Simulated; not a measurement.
**V_F in CaF2 (Fm-3m): charge-transition levels and formation energies**

Wanted: the transition levels of a vacancy in CaF2 (Fm-3m), from a cell of 192 host atoms with 1 F taken out.

Program: an electronic-structure code. Level of theory: place-levels on PBEsol runs: charge-transition levels and formation energies with image-charge correction and potential alignment at the atomic sites; PAW set soft_1. Results are calculated unless marked as measured.

### Step 1. Set-up

The cell holds 191 atoms: 64 Ca and 127 F. Cell: a = 15.331 Å, b = 15.331 Å, c = 15.331 Å, α = 60.0°, β = 60.0°, γ = 60.0°. It derives from CaF2 (space group Fm-3m). Nearest the centre at fractional (0.312, 0.562, 0.562): Ca126 at 2.35 Å, Ca90 at 2.35 Å, Ca81 at 2.35 Å, Ca79 at 2.35 Å, F32 at 2.71 Å, F29 at 2.71 Å, F20 at 2.71 Å, F77 at 2.71 Å.

Known beforehand: the electronic dielectric constant, 2.32, and the static one, 8.08, computed on the host (DFPT, PBEsol).

The cell's shortest repeat is 15.3 Å.

### Step 2. Charge states

Levels follow from differences of total energies between charge states, each relaxed by itself.

Each atom starts 0.04 Å or so off its site in a random direction: a symmetric start keeps its symmetry, and would miss off-centre moves and Jahn–Teller distortions. Forces are taken at the zone centre alone. The cell holds 1 electron fewer than the neutral one, with a uniform background that keeps it neutral on the whole.

One state's input; the others differ in charge, spin, start and seed, and in occupations where the table says so.

File qp1.relax/input.yaml:

```yaml
crystal:
  lattice:
    - [0.0, 2.71015139, 2.71015139]
    - [2.71015139, 0.0, 2.71015139]
    - [2.71015139, 2.71015139, 0.0]
  atoms:
    - { symbol: Ca, position: [0.0, 0.0, 0.0] }
    - { symbol: F, position: [0.75, 0.75, 0.75] }
    - { symbol: F, position: [0.25, 0.25, 0.25] }
  supercell: [4, 4, 4]
  defects: [{ vacancy: 80 }]
total_charge: 1
basis:
  ecutwfc: 420
  xc_grid: 2
hamiltonian:
  xc: pbesol
  pseudopotentials: { kind: paw, paw: { folder: soft_1 }, xc_functional: pbe }
kpoints:
  mp_grid: { grid: [1, 1, 1] }
scf:
  occupations: { method: fixed }
  max_iter: 80
output:
  forces: true
  charged_corrections:
    epsilon: 2.32
    static_epsilon: 8.08
    defect_position: [0.3125, 0.5625, 0.5625]
relax:
  f_tol: 0.02
  max_steps: 60
  random_displacement: { amplitude: 0.04, seed: 8647 }
checkpoint:
  write: "../qp1.relax.run"
  compress: false
  write_wavefunctions: true
  write_every: 100000
```

Launch:

```console
> dft run input.yaml --threads 32 --pin off --max-ram 84787MiB --backend cuda --events-out ev --progress --plain --runs-dir out --max-vram 78GiB
```

Defect states can disperse in a cell of this size, so the energy is taken again at a 2×2×2 shifted mesh, on the relaxed structure.

The run of this state that the levels use, under PBEsol:

File qp1.mesh/input.yaml:

```yaml
crystal:
  checkpoint: "../qp1.relax.run"
  host: checkpoint
total_charge: 1
basis:
  ecutwfc: 420
  xc_grid: 2
hamiltonian:
  xc: pbesol
  pseudopotentials: { kind: paw, paw: { folder: soft_1 }, xc_functional: pbe }
kpoints:
  mp_grid: { grid: [2, 2, 2], shift: [0.5, 0.5, 0.5] }
scf:
  occupations: { method: fixed }
  max_iter: 80
output:
  forces: true
  charged_corrections:
    epsilon: 2.32
    static_epsilon: 8.08
    defect_position: [0.3125, 0.5625, 0.5625]
  eigenvalues: true
checkpoint:
  read: "../qp1.relax.run"
  write: "../qp1.mesh.run"
  compress: false
  write_wavefunctions: false
  write_every: 100000
```

Relaxations under PBEsol at the zone centre alone; times on 1 × NVIDIA GB200 with 32 threads of Arm Neoverse V2, shared host:

```
charge  moment (μB)  occupations    outcome  steps  largest displacement against the far atoms (Å)   time
     0            1        fixed  converged      4                                            0.03  8.6 s
    +1            0        fixed  converged      4                                            0.25  5.9 s
```

Single points under PBEsol at a 2×2×2 shifted mesh; times on 1 × NVIDIA GB200 with 32 threads of Arm Neoverse V2, shared host:

```
charge  moment (μB)  occupations    outcome   time
     0            1        fixed  converged   13 s
    +1            0        fixed  converged  6.1 s
```

Distances (Å) from the ideal centre to the nearest atoms after relaxation with PBEsol:

```
charge  moment (μB)       1.       2.       3.       4.      5.      6.
     0            1  Ca 2.38  Ca 2.38  Ca 2.38  Ca 2.38  F 2.68  F 2.68
    +1            0   F 2.45   F 2.46   F 2.46   F 2.46  F 2.46  F 2.46
```

### Step 3. Placing the levels, PBEsol, the zone centre alone

qp1.gamma/input.yaml, as its differences from qp1.mesh/input.yaml of step 2:

```diff
@@ -11,3 +11,3 @@
 kpoints:
-  mp_grid: { grid: [2, 2, 2], shift: [0.5, 0.5, 0.5] }
+  mp_grid: { grid: [1, 1, 1] }
 scf:
@@ -24,3 +24,3 @@
   read: "../qp1.relax.run"
-  write: "../qp1.mesh.run"
+  write: "../qp1.gamma.run"
   compress: false
```

Elapsed: 1.9 s, on 1 × NVIDIA GB200 with 32 threads of Arm Neoverse V2, shared host; peak memory 1.8 GiB.

File levels.gamma.yaml:

```yaml
host:
  run: host.gamma.run
states: [q0_M1.gamma.run, qp1.gamma.run]
geometry_from:
  q0_M1.gamma.run: q0_M1.relax.run
  qp1.gamma.run: qp1.relax.run
chemical_potentials:
  F:
    energy: -797.650638
    dataset: "<sha256 of the dataset>"
```

Launch:

```console
> dft place-levels levels.gamma.yaml -- --threads 32 --pin off --max-ram 84787MiB --backend cuda --max-vram 78GiB
```

Numbers of over 12 decimals in the logs are rounded to 6 here.

What it wrote:

```text
(+1/0) 6.022 eV above the valence edge, 1.224 eV under the conduction edge
formation energy of charge +1: +0.575 eV with the Fermi level at the valence edge
formation energy of charge 0: +6.597 eV with the Fermi level at the valence edge
  edges by pbesol, gap 7.246 eV; the host is sampled to repeats of 15.33 Å
[... the lines on each state left out ...]
```

The job ended after 0.37 s (32 threads).

Under PBEsol the gap is 7.25 eV, (+1/0) 6.02 eV.

### Step 4. Levels against the band edges, PBEsol, one point at (¼, ¼, ¼)

The energy is taken again at one point at (¼, ¼, ¼), on the same structure.

qp1.quarter/input.yaml, as its differences from qp1.gamma/input.yaml of step 3:

```diff
@@ -11,3 +11,3 @@
 kpoints:
-  mp_grid: { grid: [1, 1, 1] }
+  mp_grid: { grid: [1, 1, 1], shift: [0.25, 0.25, 0.25] }
 scf:
@@ -22,5 +22,6 @@
   eigenvalues: true
+  eigenstates: { localisation: true }
 checkpoint:
   read: "../qp1.relax.run"
-  write: "../qp1.gamma.run"
+  write: "../qp1.quarter.run"
   compress: false
```

Wall time 4.8 s (1 × NVIDIA GB200 with 32 threads); peak memory 2.6 GiB.

levels.quarter.yaml is levels.gamma.yaml with these lines changed:

```diff
-  run: host.gamma.run
-states: [q0_M1.gamma.run, qp1.gamma.run]
+  run: host.quarter.run
+states: [q0_M1.quarter.run, qp1.quarter.run]
-  q0_M1.gamma.run: q0_M1.relax.run
-  qp1.gamma.run: qp1.relax.run
+  q0_M1.quarter.run: q0_M1.relax.run
+  qp1.quarter.run: qp1.relax.run
```

Launch:

```console
> dft place-levels levels.quarter.yaml -- --threads 32 --pin off --max-ram 84787MiB --backend cuda --max-vram 78GiB
```

What it wrote:

```text
(+1/0) 6.025 eV above the valence edge, 1.220 eV under the conduction edge
formation energy of charge +1: +0.575 eV with the Fermi level at the valence edge
formation energy of charge 0: +6.601 eV with the Fermi level at the valence edge
  edges by pbesol, gap 7.246 eV; the host is sampled to repeats of 15.33 Å
[... the lines on each state left out ...]
```

Elapsed: 0.31 s, on 32 threads of Arm Neoverse V2, shared host.

Under PBEsol the gap is 7.25 eV, (+1/0) 6.03 eV; the stage before (PBEsol, at other k-points) gave a gap of 7.25 eV and levels within 0.00 eV of these.

### Step 5. Placing the levels, PBEsol, a 2×2×2 shifted mesh

A charged cell interacts with its images and the background, and its potential has another zero than the host's. place-levels removes the first by a point-charge model, screened by the static dielectric constant since the ions have relaxed around the charge, and the second by comparing potentials at atoms far from the defect.

The host is a run of the defect-free crystal in the same cutoffs, grids and k-points, so that basis and sampling errors cancel in part in the differences. The host is run in a cell of 3 atoms on a matching mesh. Its band edges are searched through the zone by a band path, so the gap is smaller than, or equal to, that on the mesh. Chemical potentials are energies per atom of F (F2 molecule), run with the same functional and cutoff.

File levels.mesh.yaml:

```yaml
host:
  run: host.mesh.run
states: [q0_M1.mesh.run, qp1.mesh.run]
geometry_from:
  q0_M1.mesh.run: q0_M1.relax.run
  qp1.mesh.run: qp1.relax.run
chemical_potentials:
  F:
    energy: -797.650638
    dataset: "<sha256 of the dataset>"
```

Launch:

```console
> dft place-levels levels.mesh.yaml -- --threads 32 --pin off --max-ram 84787MiB --backend cuda --max-vram 78GiB
```

What it wrote:

```text
(+1/0) 6.028 eV above the valence edge, 1.217 eV under the conduction edge
formation energy of charge +1: +0.575 eV with the Fermi level at the valence edge
formation energy of charge 0: +6.604 eV with the Fermi level at the valence edge
  edges by pbesol, gap 7.246 eV; the host is sampled to repeats of 30.66 Å
  the defect's cells are sampled to repeats of 30.66 Å, like sampling
  charge +1: -216862.6282 eV with its correction of +0.133 eV, at epsilon 8.08, aligned at sites: -0.0553 eV, mean over 67 atomic sites at or beyond 7.67 Å from the defect at [0.3125, 0.5625, 0.5625], with +0.000000 for the charge's moments and without [...]
  charge 0: +0.000 eV for its dipole among its images, +0.000 omitted
  of states[1] (qp1.mesh.run): how wide its charge is, is not read beside other atoms or cores, and a band state would take no correction. [...]
```

Wall time 0.3 s (32 threads).

Under PBEsol the gap is 7.25 eV, (+1/0) 6.03 eV; the stage before (PBEsol, at other k-points) gave a gap of 7.25 eV and levels within 0.00 eV of these.

Levels between the charges placed, in eV above the valence top:

```
        gap (eV)  (+1/0)
PBEsol      7.25    6.03
```

Corrections by state:

```
charge  moment (μB)  image terms and alignment (eV)  band filling (eV)  ε used  over the lowest of its charge, as the program ranks them, band filling apart (eV)
    +1          0.0                           0.133                  -    8.08                                                                              0.000
     0          1.0                           0.000                  -       -                                                                              0.000
```

From the program's caveats on the states, each cut to its opening words:

- charge +1: how wide its charge is, is not read beside other atoms or cores, and a band state would take no correction

Chemical potentials of the elements' reference phases, run alike. Formation energies (elemental references), with the Fermi level at the valence top and at the conduction bottom (gap 7.25 eV):

```
charge  at valence top (eV)  at conduction bottom (eV)  correction included (eV)
    +1                 0.58                       7.82                      0.13
     0                 6.60                       6.60                      0.00
```

(Fermi level (eV), lowest formation energy (eV)): (0.00, 0.58), (0.66, 1.23), (1.32, 1.89), (1.97, 2.55), (2.63, 3.21), (3.29, 3.87), (3.95, 4.53), (4.61, 5.19), (5.27, 5.85), (5.93, 6.50), (6.59, 6.60), (7.25, 6.60)

### Step 6. Cost and result

Levels between neighbouring charges, in eV above each run's own valence top:

```
                            gap (eV)  (+1/0)  GPU time a state at this stage (restarts are quicker than cold starts)
 PBEsol, zone centre alone      7.25    6.02                                                                   2.5 s
         PBEsol, (¼, ¼, ¼)      7.25    6.03                                                                   8.6 s
PBEsol, 2×2×2 shifted mesh      7.25    6.03                                                                   9.7 s
```

### Step 7. Summary of results

```json
{"gap of the host": "7.25 eV (PBEsol)", "level (plus 1/0)": "6.03 eV above the valence top", "lowest of the charges placed, just above the valence top (0.02 eV)": "+1", "lowest of the charges placed, just below the conduction bottom (0.02 eV)": "0", "lowest formation energy at mid-gap of the charges run, elemental references": "4.20 eV"}
```

Of the charges placed (0 and +1), the lowest changes at 6.03 eV (+1/0) above the valence top, in a gap of 7.25 eV. Charges above +1 and below 0 were not placed, so these runs say nothing of levels that involve them. States placed: +1 at 0 μB; 0 at 1 μB. Other spin states or structures, where not listed, weren't placed. What this leaves open: PBEsol makes the gap too small and tends to spread out bound carriers; where a gas molecule sets a chemical potential or the host's formation energy, its binding is uncorrected.

[Logs are printed without paths, hosts, clocks, repeated set-up lines and the standing remarks that a program may print on its own settings, such as how far it seeks lower states.]

[Hosts, paths, dates, database ids (printed as entryN), source tags and the programs' standing remarks are cut or masked in the printed files.]

[Where a table of states has a column of steps, it counts the stored structures, which are thinned; the runs took as many ionic steps or more.]

[A defect's name tells the site on which it was built; relaxed atoms can leave that site.]

[For some hosts the program warned that the k-mesh of the response run may be too coarse for force constants and the static dielectric constant; such warnings are not shown here.]
